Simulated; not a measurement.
# The hydrogen interstitial H_i (antibonding, by C) in CaC2 (C2/m) at charge +1, part 2 of 2

How does the lattice of CaC2 (C2/m) respond to H_i (antibonding, by C) at charge +1, and which states lie at the filling edge? The model is a cell of 48 host atoms with 1 H put in.

Plane-wave PAW DFT, LDA; relaxation and single points of a defect supercell at fixed charge in a uniform background.

So far: Starting point; Relaxation, LDA.

**3. Single point**

Level of this step: plane-wave PAW DFT, LDA; single point of a charged defect supercell on the structure relaxed with LDA.

This run also reports how far each state near the gap is spread.

Contents of qp1.point/input.yaml:

```yaml
crystal:
  checkpoint: "../qp1.relax_smeared.run"
  host: checkpoint
total_charge: 1
basis:
  ecutwfc: 420
  xc_grid: 2
hamiltonian:
  xc: lda
kpoints:
  mp_grid: { grid: [1, 1, 1] }
scf:
  occupations: { method: fermi_dirac, width: 0.01 }
  max_iter: 60
output:
  forces: true
  eigenvalues: true
  charged_corrections:
    epsilon: [[4.32, 0.0, -0.05], [0.0, 3.7, 0.0], [-0.05, 0.0, 4.23]]
    static_epsilon: [[8.89, 0.0, 0.78], [0.0, 9.15, 0.0], [0.78, 0.0, 9.66]]
    defect_position: [0.419719, 0.736069, 0.31635]
  eigenstates: { localisation: true }
  populations: true
  band_densities: [{ bands: [v1, v1] }, { bands: [c1, c1] }]
  write_density: true
  write_potential: true
  volumetric_format: npy
checkpoint:
  write: "../qp1.point.run"
  compress: false
  write_wavefunctions: false
  write_every: 100000
```

Run with:

```sh
$ dft run input.yaml --threads 4 --pin off --max-ram 7536MiB --backend cpu --events-out ev --progress --plain --runs-dir out
```

Numbers of over 12 decimals in the logs are rounded to 6 here.

The program printed:

```text
[...]
crystal.checkpoint: the structure is that of <dir>, a `relax` run, at its step 12: its result, under lda at a charge of 1 e; 49 atoms read, 0 with a starting moment; no density is read with it (checkpoint.read); crystal.structure_sha256 for this input is
[...]
Crystal: 49 atoms, lattice volume = 720.296 Å³
Basis set: ecut = 420 eV, 14103 PW (Γ), exchange–correlation on 162×128×162 points (8 copies of the dense FFT grid, shifted against one another)
Bands: 193, of which v1, the nominal top of the filled ones, is band 144 counted from 1 (143 counted from 0)
Symmetry: 1 space group operations
[...]
k-points: 1
[...]
SCF iter   1: F=—  HF=-36155.340242 eV  |F-HF|=—  |Δ(HF+E_count)|=         —  Δρ=7.56e-3  dr2=4.42e-1  ethr=1.77e-3  ⟨swp⟩=6.0  Hψ=767  notcnv=0  defer=23
[...]
SCF iter  10: F=-36155.171400 eV  HF=-36155.171400 eV  |F-HF|=3.78e-10  |Δ(HF+E_count)|=   1.74e-8  Δρ=7.35e-7  dr2=3.12e-9  ethr=3.47e-11  ⟨swp⟩=8.0  Hψ=965  notcnv=0
SCF 1 converged in 10 iterations: F = -36155.171400 eV  dr2 = 3.12e-9
[...]
SCF converged after 10 iterations
Free energy (F): -36155.171400 eV
[...]
Internal energy: -36155.171400 eV  (E = F + TS)
E sigma→0 (E₀):  -36155.171400 eV
Fermi energy:    6.077178 eV
[...]
--- Forces (eV/Å), atoms counted from 1 ---
  atom   1  Ca     0.00029533     0.00077911     0.00102737
  atom   2  Ca     0.00136381     0.00009711     0.00106321
  [... 1 atom left out ...]
  atom   4  Ca    -0.00188995     0.00055865     0.00044526
  [... 1 atom left out ...]
  atom   6  Ca     0.00235720    -0.00033553     0.00105580
  [... 11 atoms left out ...]
  atom  18  C     -0.00025512    -0.00064232     0.00026893
  [... 3 atoms left out ...]
  atom  22  C      0.00131449     0.00116329    -0.00211868
  [... 12 atoms left out ...]
  atom  35  C     -0.00010234     0.00128113     0.00021725
  [... 2 atoms left out ...]
  atom  38  C      0.00090654     0.00155835    -0.00082437
  atom  39  C      0.00015975    -0.00174658     0.00090633
  [... 4 atoms left out ...]
  atom  44  C     -0.00308689    -0.00331164     0.00591528
  [... 4 atoms left out ...]
  atom  49  H      0.00122827     0.00214639    -0.00321777
  max |Σ_I F_I| component: 3.79e-5 eV/Å
[...]
F Makov-Payne    = n/a  (the rows are of the electrons' constant alone; dft place-levels tells what screens the charge)
[...]
--- Band table (eV) ---
[...]
--- Löwdin populations: 49 sites ---
  site symbol       q [e]
     0     Ca      8.3636
     1     Ca      8.3574
  [... 1 atom left out ...]
     3     Ca      8.3418
  [... 1 atom left out ...]
     5     Ca      8.3462
  [... 11 atoms left out ...]
    17      C      4.6848
  [... 3 atoms left out ...]
    21      C      4.6586
  [... 12 atoms left out ...]
    34      C      4.6776
  [... 2 atoms left out ...]
    37      C      4.5332
    38      C      4.6807
  [... 4 atoms left out ...]
    43      C      4.4497
  [... 4 atoms left out ...]
    48      H      0.8389
  spilling = 0.013666 (of n_electrons = 288.000000)
--- Band densities, each state counted as filled ---
  window                                       electrons  max residual (eV)  cut levels
  bands: [v1, v1]                               2.000000             1.2e-9           0
  bands: [c1, c1]                               2.000000             2.5e-4           0
```

Run time: 3.2 s. Hardware: 4 threads of Intel Xeon 6975P-C (Granite Rapids), shared host; peak memory 0.82 GiB; 11 s of CPU time.

States next to the filling edge at the first k-point, on the run's own zero (eigenstates.tsv). The participation number counts the atoms that a state is spread over, of 49; bands count from 0.

```csv
spin,band,energy (eV),occupation,participation,largest share on,share
both,138,4.438,2.00,26.1,C17,0.06
both,139,4.449,2.00,15.6,C40,0.15
both,140,4.471,2.00,11.4,C43,0.16
both,141,4.533,2.00,8.5,C48,0.23
both,142,4.625,2.00,20.1,C42,0.09
both,143,4.649,2.00,12.7,C43,0.14
both,144,7.505,0.00,20.5,C38,0.14
both,145,7.547,0.00,34.7,C38,0.07
both,146,7.668,0.00,28.8,C40,0.07
both,147,7.707,0.00,25.8,C35,0.07
both,148,7.792,0.00,23.4,C33,0.08
```

Under LDA at the zone centre alone, the highest filled state is spread over 13 of 49 atoms, and the lowest empty one, 2.86 eV above it, is spread over 20 of 49 atoms.

Valence electrons by atom (Löwdin), nearest atoms first, with the excess over far atoms of the same element, which can also hold differences between inequivalent host sites (the log counts sites from 0):

```csv
atom,distance from the centre (Å),electrons,excess
H49,0.85,0.839,-
C44,1.07,4.450,-0.236
Ca4,1.78,8.342,-0.021
C38,2.24,4.533,-0.153
C22,2.46,4.659,-0.027
C18,2.60,4.685,-0.001
Ca2,2.92,8.357,-0.005
C39,2.94,4.681,-0.005
```

Smooth density of the highest filled band in the ac plane at fractional y = 0.736, through the centre, with atoms of Ca and C and H within 0.45 Å of it.

Ten steps, logarithmic in the rise over the least value, from '0' (0.00 × 1e-3 Å⁻³) to '9' (5.91 × 1e-3 Å⁻³), each cell a mean:
```
1121100001110000122104788566653220
3432100011100002443125655666435422
6641000111000135542023246653564345
7533101100002455431002455425545678
7663111000135554320123443133356899
9852210001345542111234331012468999
8643100013443211112333310024578778
5431121012210001223443200124664466
3212333212220022334432000134321222
1123454455422333344320000122100122
0233455675455443333200001110001111
2212467767765322321000000000000000
3102576798752212221111100000000012
3113546886445312233321000000000133
2012246653564223355420000000002344
1001355424532234565100000000134543
0013454312112235662100000001345432
0134554210111234421100000123444310
2345554210001111110000001233332101
3455542100000000100000222111100012
5555420000000011100013443113320234
5543100000000111000145654466413445
4320000000001110001246556886345554
1100000000111000001233579965665432
```
Columns run along a (12.0 Å), rows up along c (12.0 Å). Atoms in or near the plane, at fractional coordinates: Ca at (0.87, 0.89), Ca at (0.12, 0.60), Ca at (0.62, 0.09), C at (0.03, 0.73), C at (0.52, 0.22), C at (0.50, 0.30), C at (0.96, 0.77), H at (0.50, 0.39).

Smooth density of the lowest empty band in the ac plane at fractional y = 0.736, through the centre, with atoms of Ca and C and H within 0.45 Å of it.

Ten steps, logarithmic in the rise over the least value, from '0' (0.00 Å⁻³) to '9' (0.14 Å⁻³), each cell a mean:
```
3344431245654321112320001000124322
4455312455543100122100122100243343
5664135554320011210001221001234434
7752455543100111100011100001232235
7546654321001110000000001101100147
2576543210111100000000111012222455
4543222201110000000001100123346641
5100132111100000000111002344565336
3112332110001100001110023455542465
3344321000121000111101345554313554
3433310001221001111013556542134443
2233100002200000000245665312344332
1221012101000000002567653134443210
2100122000012210025777522444431001
1000110000232222136875345554310122
0000000123324455458845666542001221
0000012332355678877588765420122110
0001233213567899737998654201221000
0012332135678886788876553122210000
1233311356676559974444532321000000
2332113455543699720123322100010001
3320134554236887411333210001210012
2102344421467764334444200123200233
0123443214666543333342100121002332
```
Columns run along a (12.0 Å), rows up along c (12.0 Å). Atoms in or near the plane, at fractional coordinates: Ca at (0.87, 0.89), Ca at (0.12, 0.60), Ca at (0.62, 0.09), C at (0.03, 0.73), C at (0.52, 0.22), C at (0.50, 0.30), C at (0.96, 0.77), H at (0.50, 0.39).

Valence density in the ac plane at fractional y = 0.736, through the centre, with atoms of Ca and C and H within 0.45 Å of it. It is the smooth field of the valence electrons, not physical close to the nuclei.

Ten steps, logarithmic in the rise over the least value, from '0' (0.0 e/Å³) to '9' (6.2 e/Å³), each cell a mean:
```
2111110000000001344322467764335664
1222221100000011221124566543578763
3444322100001111000134554336898632
6655432100011100001233322368986345
7765532101111000001111112577743567
7766421222110000000000013554335677
7765335553100000000000122221346777
7643578752111110000011111112355677
5347998631233210000122110012344555
2479996334444210011222100012233443
4799853456653211122211000011122221
5776334677642233222221110000111012
4432356776434554222332211000000013
1112466653467753235543221000000111
0123454334788632466654321000011110
0123332247876324677654321000111000
0111111367642246777754310011110000
0000012444212357787654211221100000
0000112221013467777642245431000000
0001122100123456776435787521111100
0012221000123456653368996312232110
0122110000123344324799973234443100
2211000000112221147998633566542111
2110000000011101257764346776421233
```
Columns run along a (12.0 Å), rows up along c (12.0 Å). Atoms in or near the plane, at fractional coordinates: Ca at (0.87, 0.89), Ca at (0.12, 0.60), Ca at (0.62, 0.09), C at (0.03, 0.73), C at (0.52, 0.22), C at (0.50, 0.30), C at (0.96, 0.77), H at (0.50, 0.39).

From the caveats of place-levels on the LDA run of this state at the zone centre alone, each cut to its opening words:

- charge +1: it parts from the run at its places by a charge that spreads by about 2.8 Å along one vector (1.1 Å or more is wide), by its potential at epsilon [[4.32, 0, [...]
- charge +1: its only k-point is the zone centre, where a defect's energies can be off by tenths of an eV or more
- charge +1: its displacements don't fall off away from the defect: farther atoms stand 0.043 Å off the host's places

**4. Outcome**

```json
{
 "charge": "+1",
 "total moment": "none, the run has no spin polarisation",
 "energy gained in the first finished relaxation of this state as set up": "2.59 eV, from the start as set up",
 "largest displacement from the places given at the start": "0.86 Å",
 "neighbours of H49": "C 1.12, C 1.89, Ca 2.20, C 2.33, Ca 2.38, C 2.74 Å",
 "highest filled state at the first k-point": "spread over 13 of 49 atoms",
 "lowest empty state at the first k-point": "2.86 eV above it, spread over 20 of 49 atoms"
}
```

At charge +1 the cell relaxes by 2.59 eV from its start (a figure that depends in part on that start) in its first finished relaxation; after the last one (LDA) atoms stand up to 0.86 Å from the places given at the start; at the first k-point the highest filled state is spread over 13 of 49 atoms and the lowest empty one lies 2.86 eV above it. place-levels (LDA) holds charge +1 at 0 μB. The energy fell by 2.586 eV from the randomly displaced start; against the sites as typed, H49 ends farthest off, by 0.86 Å, once the mean shift is taken out. H49 ends 0.85 Å from where it was put, so the defect's name tells the start alone. Against a neutral run at the same places, place-levels reads the difference in charge as wide (2.82 Å where it is widest against the cell, wide from 1.14 Å); the carrier so read can be that of either run. Keep in mind: sampling at the zone centre alone can move energies of charged and open-shell states by tenths of an eV or more in cells of this size; the images are only 7.4 Å apart; LDA makes the gap too small and tends to spread out bound carriers.

[Logs are printed without paths, hosts, clocks, repeated set-up lines and the standing remarks that a program may print on its own settings, such as how far it seeks lower states.]

[Hosts, paths, dates, database ids (printed as entryN), source tags and the programs' standing remarks are cut or masked in the printed files.]

[A defect's name tells the site on which it was built; relaxed atoms can leave that site.]

[For some hosts the program warned that the k-mesh of the response run may be too coarse for force constants and the static dielectric constant; such warnings are not shown here.]
